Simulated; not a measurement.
# Screening in LaZn3P3 (P6_3/mmc)

How strongly does LaZn3P3 (P6_3/mmc) screen? Routes: perturbation theory, a sum over states and the RPA step of G0W0.

Program: an electronic-structure code. Level of theory: linear response on r2SCAN, plane waves, PAW. Results are calculated unless marked as measured.

This is a report of a sequence of runs, with most program output left out.

**1. The structure**

The structure is hexagonal, space group P6_3/mmc (No. 194). The conventional cell has a = 4.049 Å, b = 4.049 Å, c = 20.184 Å, α = 90.00°, β = 90.00°, γ = 120.00°. Nearest to La lie 6 P at 2.96 Å. Nearest to Zn lie 3 P at 2.34 Å. Nearest to Zn lie 4 P at 2.40 to 2.48 Å. Nearest to P lie 3 Zn at 2.48 Å and 3 La at 2.96 Å. Nearest to P lie 5 Zn at 2.34 to 2.40 Å. Farther neighbours are not listed.

The cell and positions are those that the Materials Project relaxed with its own functionals (PBE, PBE+U or r2SCAN), kept fixed. Spin-orbit coupling is left out unless a step names it.

**2. Response to a homogeneous field**

The response to a uniform field gives ε∞, a yardstick for the screening that GW builds on its mesh.

This step: dielectric response by perturbation theory, r2SCAN, plane waves, PAW; PAW set soft_1.

input.yaml

```yaml
crystal:
  lattice:
    - [4.049012186, 0.0, 0.0]
    - [-2.024506093, 3.5065474133, 0.0]
    - [0.0, 0.0, 20.18381147]
  atoms:
    - { symbol: La, position: [0.0, 0.0, 0.5] }
    - { symbol: La, position: [0.0, 0.0, 0.0] }
    - { symbol: Zn, position: [0.66666667, 0.33333333, 0.25] }
    - { symbol: Zn, position: [0.33333333, 0.66666667, 0.75] }
    - { symbol: Zn, position: [0.66666667, 0.33333333, 0.63115875] }
    - { symbol: Zn, position: [0.33333333, 0.66666667, 0.36884125] }
    - { symbol: Zn, position: [0.33333333, 0.66666667, 0.13115875] }
    - { symbol: Zn, position: [0.66666667, 0.33333333, 0.86884125] }
    - { symbol: P, position: [0.66666667, 0.33333333, 0.08963959] }
    - { symbol: P, position: [0.33333333, 0.66666667, 0.91036041] }
    - { symbol: P, position: [0.33333333, 0.66666667, 0.58963959] }
    - { symbol: P, position: [0.66666667, 0.33333333, 0.41036041] }
    - { symbol: P, position: [0.66666667, 0.33333333, 0.75] }
    - { symbol: P, position: [0.33333333, 0.66666667, 0.25] }
kpoints:
  mp_grid: { grid: [6, 6, 2] }
hamiltonian:
  xc: r2scan
  pseudopotentials: { kind: paw, paw: { folder: soft_1 } }
scf:
  occupations: { method: fixed }
dielectric: {}
```

The run is started by

```console
dft run input.yaml --threads 3 --pin off --max-ram 92160MiB --backend cuda --events-out ev --progress --plain --runs-dir out --devices 1 --max-vram 13GiB
```

It took 4.3 min on 1 × NVIDIA H100 80GB HBM3 (shared by 6 runs) with 3 threads of AMD EPYC 7R13 (Zen 3), shared host; peak memory 13 GiB; 8.3 min of CPU time.

This step gave:

| Item | Value |
| --- | --- |
| stated error of ε∞ | 0.075 |

One over ε∞ averages 0.08, well under the quarter of exact exchange in PBE0, which by this rule of thumb may open the gap too far.

High-frequency dielectric tensor:

```
11.99  0.00  0.00
 0.00 11.99  0.00
 0.00  0.00 12.04
```

Born effective charge (e), principal values of the symmetric part by kind of site:

| atom | atoms with these values | low | middle | high | mean |
| --- | --- | --- | --- | --- | --- |
| La1 | 2 | 3.89 | 4.06 | 4.06 | 4.00 |
| Zn3 | 2 | 1.58 | 1.95 | 1.95 | 1.83 |
| Zn5 | 4 | 1.76 | 1.76 | 2.51 | 2.01 |
| P9 | 4 | -3.71 | -3.71 | -3.24 | -3.55 |
| P13 | 2 | -3.99 | -2.11 | -2.11 | -2.74 |

In full for P13:

```
-2.11  0.00  0.00
 0.00 -2.11  0.00
 0.00  0.00 -3.99
```

**3. Independent-particle spectrum**

The independent-particle spectrum shows where the oscillator strength lies, before excitons and local fields.

This step: independent-particle optics on r2SCAN, plane waves, PAW; PAW set soft_1.

input.yaml: that of step 2 with these lines changed.

```diff
@@ -27,2 +27,4 @@
   occupations: { method: fixed }
-dielectric: {}
+  n_extra_bands: 196
+output:
+  optics: { e_range: [0, 25], de: 0.1, sigma: 0.2 }
```

Wall time 2 min (1 × NVIDIA H100 80GB HBM3 (shared by 6 runs) with 3 threads); peak memory 4.6 GiB.

This step gave:

| Quantity | Value |
| --- | --- |
| ε∞ without local fields (xx, yy, zz) | 12.30, 12.30, 12.47 |
| electrons in the f-sum (xx, yy, zz) | 77.22, 77.22, 77.22 |
| bands in the explicit sum (the static value is completed to all bands) | 258 |

The sum gives ε∞ = 12.30 and 12.47 without local fields.

The ε₂ has structure finer than the step of the table below, so its rows give means over 1 eV, whole bins alone (the curve runs from 0 to 25 eV). Peaks (eV: height): xx=yy 2.8: 20.5, 4.6: 16.7; zz 2.6: 13.1, 3.6: 15.6.

Independent particles, no local fields, Gaussian width 0.2 eV. Table of ε₂ by photon energy; means over each step:

| photon energy (eV) | xx=yy | zz |
| --- | --- | --- |
| 1 | 0.192 | 0.0733 |
| 2 | 4.44 | 7.97 |
| 3 | 17.1 | 12.6 |
| 4 | 13.2 | 13.9 |
| 5 | 12.8 | 13.4 |
| 6 | 8.41 | 8.57 |
| 7 | 5.63 | 4.60 |
| 8 | 3.23 | 3.07 |
| 9 | 2.25 | 2.07 |
| 10 | 1.67 | 1.56 |
| 11 | 1.38 | 1.47 |
| 12 | 1.17 | 1.18 |
| 13 | 0.853 | 1.01 |
| 14 | 0.643 | 0.771 |
| 15 | 0.520 | 0.529 |
| 16 | 0.346 | 0.385 |
| 17 | 0.313 | 0.328 |
| 18 | 0.621 | 0.678 |
| 19 | 0.873 | 1.04 |
| 20 | 0.612 | 0.574 |
| 21 | 0.793 | 0.872 |
| 22 | 0.727 | 0.703 |
| 23 | 0.472 | 0.369 |
| 24 | 0.325 | 0.303 |

The loss function has structure finer than the step of the table below, so its rows give means over 1 eV, whole bins alone (the curve runs from 0 to 25 eV). Peaks (eV: height): xx=yy 15.8: 2.85, 19.8: 1.45, 23.1: 2.75; zz 15.8: 2.53, 19.8: 1.76, 22.8: 2.58.

Independent particles, no local fields, Gaussian width 0.2 eV. The loss function by photon energy; means over each step:

| photon energy (eV) | xx=yy | zz |
| --- | --- | --- |
| 1 | 7.7e-4 | 2.4e-4 |
| 2 | 0.0114 | 0.0210 |
| 3 | 0.0422 | 0.0454 |
| 4 | 0.0660 | 0.0642 |
| 5 | 0.0788 | 0.0737 |
| 6 | 0.106 | 0.0898 |
| 7 | 0.128 | 0.142 |
| 8 | 0.170 | 0.197 |
| 9 | 0.252 | 0.268 |
| 10 | 0.342 | 0.412 |
| 11 | 0.480 | 0.536 |
| 12 | 0.589 | 0.671 |
| 13 | 0.787 | 0.809 |
| 14 | 1.25 | 1.08 |
| 15 | 1.82 | 1.79 |
| 16 | 2.47 | 2.22 |
| 17 | 1.13 | 1.15 |
| 18 | 0.697 | 0.589 |
| 19 | 0.881 | 0.748 |
| 20 | 1.12 | 1.25 |
| 21 | 1.00 | 0.981 |
| 22 | 1.22 | 1.35 |
| 23 | 2.07 | 2.23 |
| 24 | 1.60 | 1.48 |

Independent particles, no local fields, Gaussian width 0.2 eV. ε₁ against photon energy:

| photon energy (eV) | xx=yy | zz |
| --- | --- | --- |
| 0 | 12.3 | 12.4 |
| 1 | 13.6 | 13.9 |
| 2 | 17.3 | 17.3 |
| 3 | 8.80 | 10.1 |
| 4 | 5.51 | 4.32 |
| 5 | -3.12 | 0.113 |
| 6 | -3.10 | -5.37 |
| 7 | -3.44 | -3.39 |
| 8 | -2.93 | -2.45 |
| 9 | -1.98 | -1.87 |
| 10 | -1.47 | -1.17 |
| 11 | -0.983 | -0.720 |
| 12 | -0.784 | -0.624 |
| 13 | -0.611 | -0.479 |
| 14 | -0.316 | -0.406 |
| 15 | -0.145 | -0.115 |
| 16 | 0.115 | 0.142 |
| 17 | 0.427 | 0.413 |
| 18 | 0.716 | 0.916 |
| 19 | 0.469 | 0.705 |
| 20 | 0.426 | 0.367 |
| 21 | 0.382 | 0.320 |
| 22 | 0.239 | 0.157 |
| 23 | 0.0102 | 0.156 |
| 24 | 0.339 | 0.350 |
| 25 | 0.339 | 0.350 |

**4. RPA screening from the G0W0 run**

G0W0 replaces the xc potential by the self-energy, built once from these orbitals. Only a window of levels is corrected, while the sums run over the empty bands that the input names. This step takes PAW set soft_1 files.

This step: G0W0 on r2SCAN, plane waves, PAW; PAW set soft_1.

input.yaml: that of step 3 with these lines changed.

```diff
@@ -27,4 +27,7 @@
   occupations: { method: fixed }
-  n_extra_bands: 196
-output:
-  optics: { e_range: [0, 25], de: 0.1, sigma: 0.2 }
+gw:
+  n_empty_bands: 1077
+  ecut_chi: 140.0
+  qp_bands: [v4, c4]
+  qp_kpoints: band_edges
+  screening: { model: contour_deformation }
```

Wall time 4.1 min (1 × NVIDIA H100 80GB HBM3 (shared by 6 runs) with 3 threads); peak memory 7.1 GiB.

This step gave:

```
bands summed                                 : 1139
RPA ε∞ on this mesh (eigenvalues)            : 11.02, 12.73, 12.73
plane waves in the screening matrix          : 1047
G0W0 gap on the mesh                         : 0.6390 eV
k of the valence top                         : 0, 0, 0
k of the conduction bottom                   : 0, -0.5, 0
starting gap on the mesh                     : 0.3793 eV
least direct G0W0 gap on the computed points : 1.759 eV
```

The gap on the mesh goes from 0.38 eV to 0.64 eV, a correction of +0.26 eV. Between the two edge states, bare exchange in place of the xc potential would open the gap by 5.26 eV, and correlation takes back 5.00 eV.

Mean over the mesh in bins of 0.25 1/Å. The static inverse dielectric function, diagonal by length of q+G:

| length of q+G (Å⁻¹) | static inverse dielectric function, diagonal |
| --- | --- |
| 0.31 | 0.124 |
| 0.55 | 0.177 |
| 0.79 | 0.239 |
| 1.03 | 0.311 |
| 1.27 | 0.382 |
| 1.51 | 0.455 |
| 1.76 | 0.526 |
| 2.01 | 0.593 |
| 2.25 | 0.651 |
| 2.50 | 0.702 |
| 2.76 | 0.747 |
| 3.00 | 0.785 |
| 3.25 | 0.820 |
| 3.50 | 0.851 |
| 3.75 | 0.877 |
| 4.00 | 0.900 |
| 4.25 | 0.919 |
| 4.50 | 0.934 |
| 4.75 | 0.946 |
| 5.00 | 0.957 |
| 5.25 | 0.965 |
| 5.50 | 0.972 |
| 5.75 | 0.978 |
| 5.97 | 0.982 |

**5. The values together**

Times are wall times on 1 × NVIDIA H100 80GB HBM3 (shared by 6 runs) with 3 threads of AMD EPYC 7R13 (Zen 3), shared host, good to a factor of about two.

| method | mesh | ε∞, low | middle | high | mean | time |
| --- | --- | --- | --- | --- | --- | --- |
| perturbation theory (local fields and xc kernel) | 6×6×2 (response on 1024 points) | 11.99 | 11.99 | 12.04 | 12.01 | 4.3 min |
| sum over states (no local fields) | 6×6×2 | 12.30 | 12.30 | 12.47 | 12.36 | 2 min |
| RPA with local fields, on the GW mesh | 6×6×2 | 11.02 | 12.73 | 12.73 | 12.16 | 4.1 min |

**6. Outcome**

- perturbation theory (local fields and xc kernel): 11.99, 11.99, 12.04
- sum over states (no local fields): 12.30, 12.30, 12.47
- RPA with local fields, on the GW mesh: 11.02, 12.73, 12.73

In words: Mean Born effective charge: La1 4.00, Zn3 1.83, Zn5 2.01, P9 -3.55, P13 -2.74 e. The most distinct maxima of the ε₂ (xx=yy) lie at 2.8 and 4.6 eV, the highest at 2.8 eV. Distinct peaks of the loss function (xx=yy) stand at 15.8, 19.8 and 23.1 eV; the one at 15.8 eV is strongest. The sum without local fields gives 12.36 in the mean against 12.01 by perturbation theory; local fields lower ε∞ and the xc kernel gives part of it back, though the sum also carries the error of its own mesh. The RPA values on the 6×6×2 mesh average 1.01 times those of perturbation theory (means 12.16 and 12.01). Without the xc kernel RPA should lie a little lower; it lies higher here. Perturbation theory sums its response on a denser mesh of its own, so the coarser sum of the GW run is the likely cause. r2SCAN usually puts the gap too low, which tends to raise ε∞. Ions are clamped, so the lattice part of the static constant is not in these numbers.

[Paths, hosts, dates, memory and timing lines, banners, echoed tables and standing remarks are left out of the program output.]

[Logs are printed without paths, hosts, clocks, repeated set-up lines and the standing remarks that a program may print on its own settings, such as how far it seeks lower states.]

[Runs of the session that timed out or met a known fault of the program may be left out.]

[Cells called generated may have been cut or substituted from an entry of the Crystallography Open Database or the Materials Project.]

[Hosts, paths, dates, database ids (printed as entryN), source tags and the programs' standing remarks are cut or masked in the printed files.]
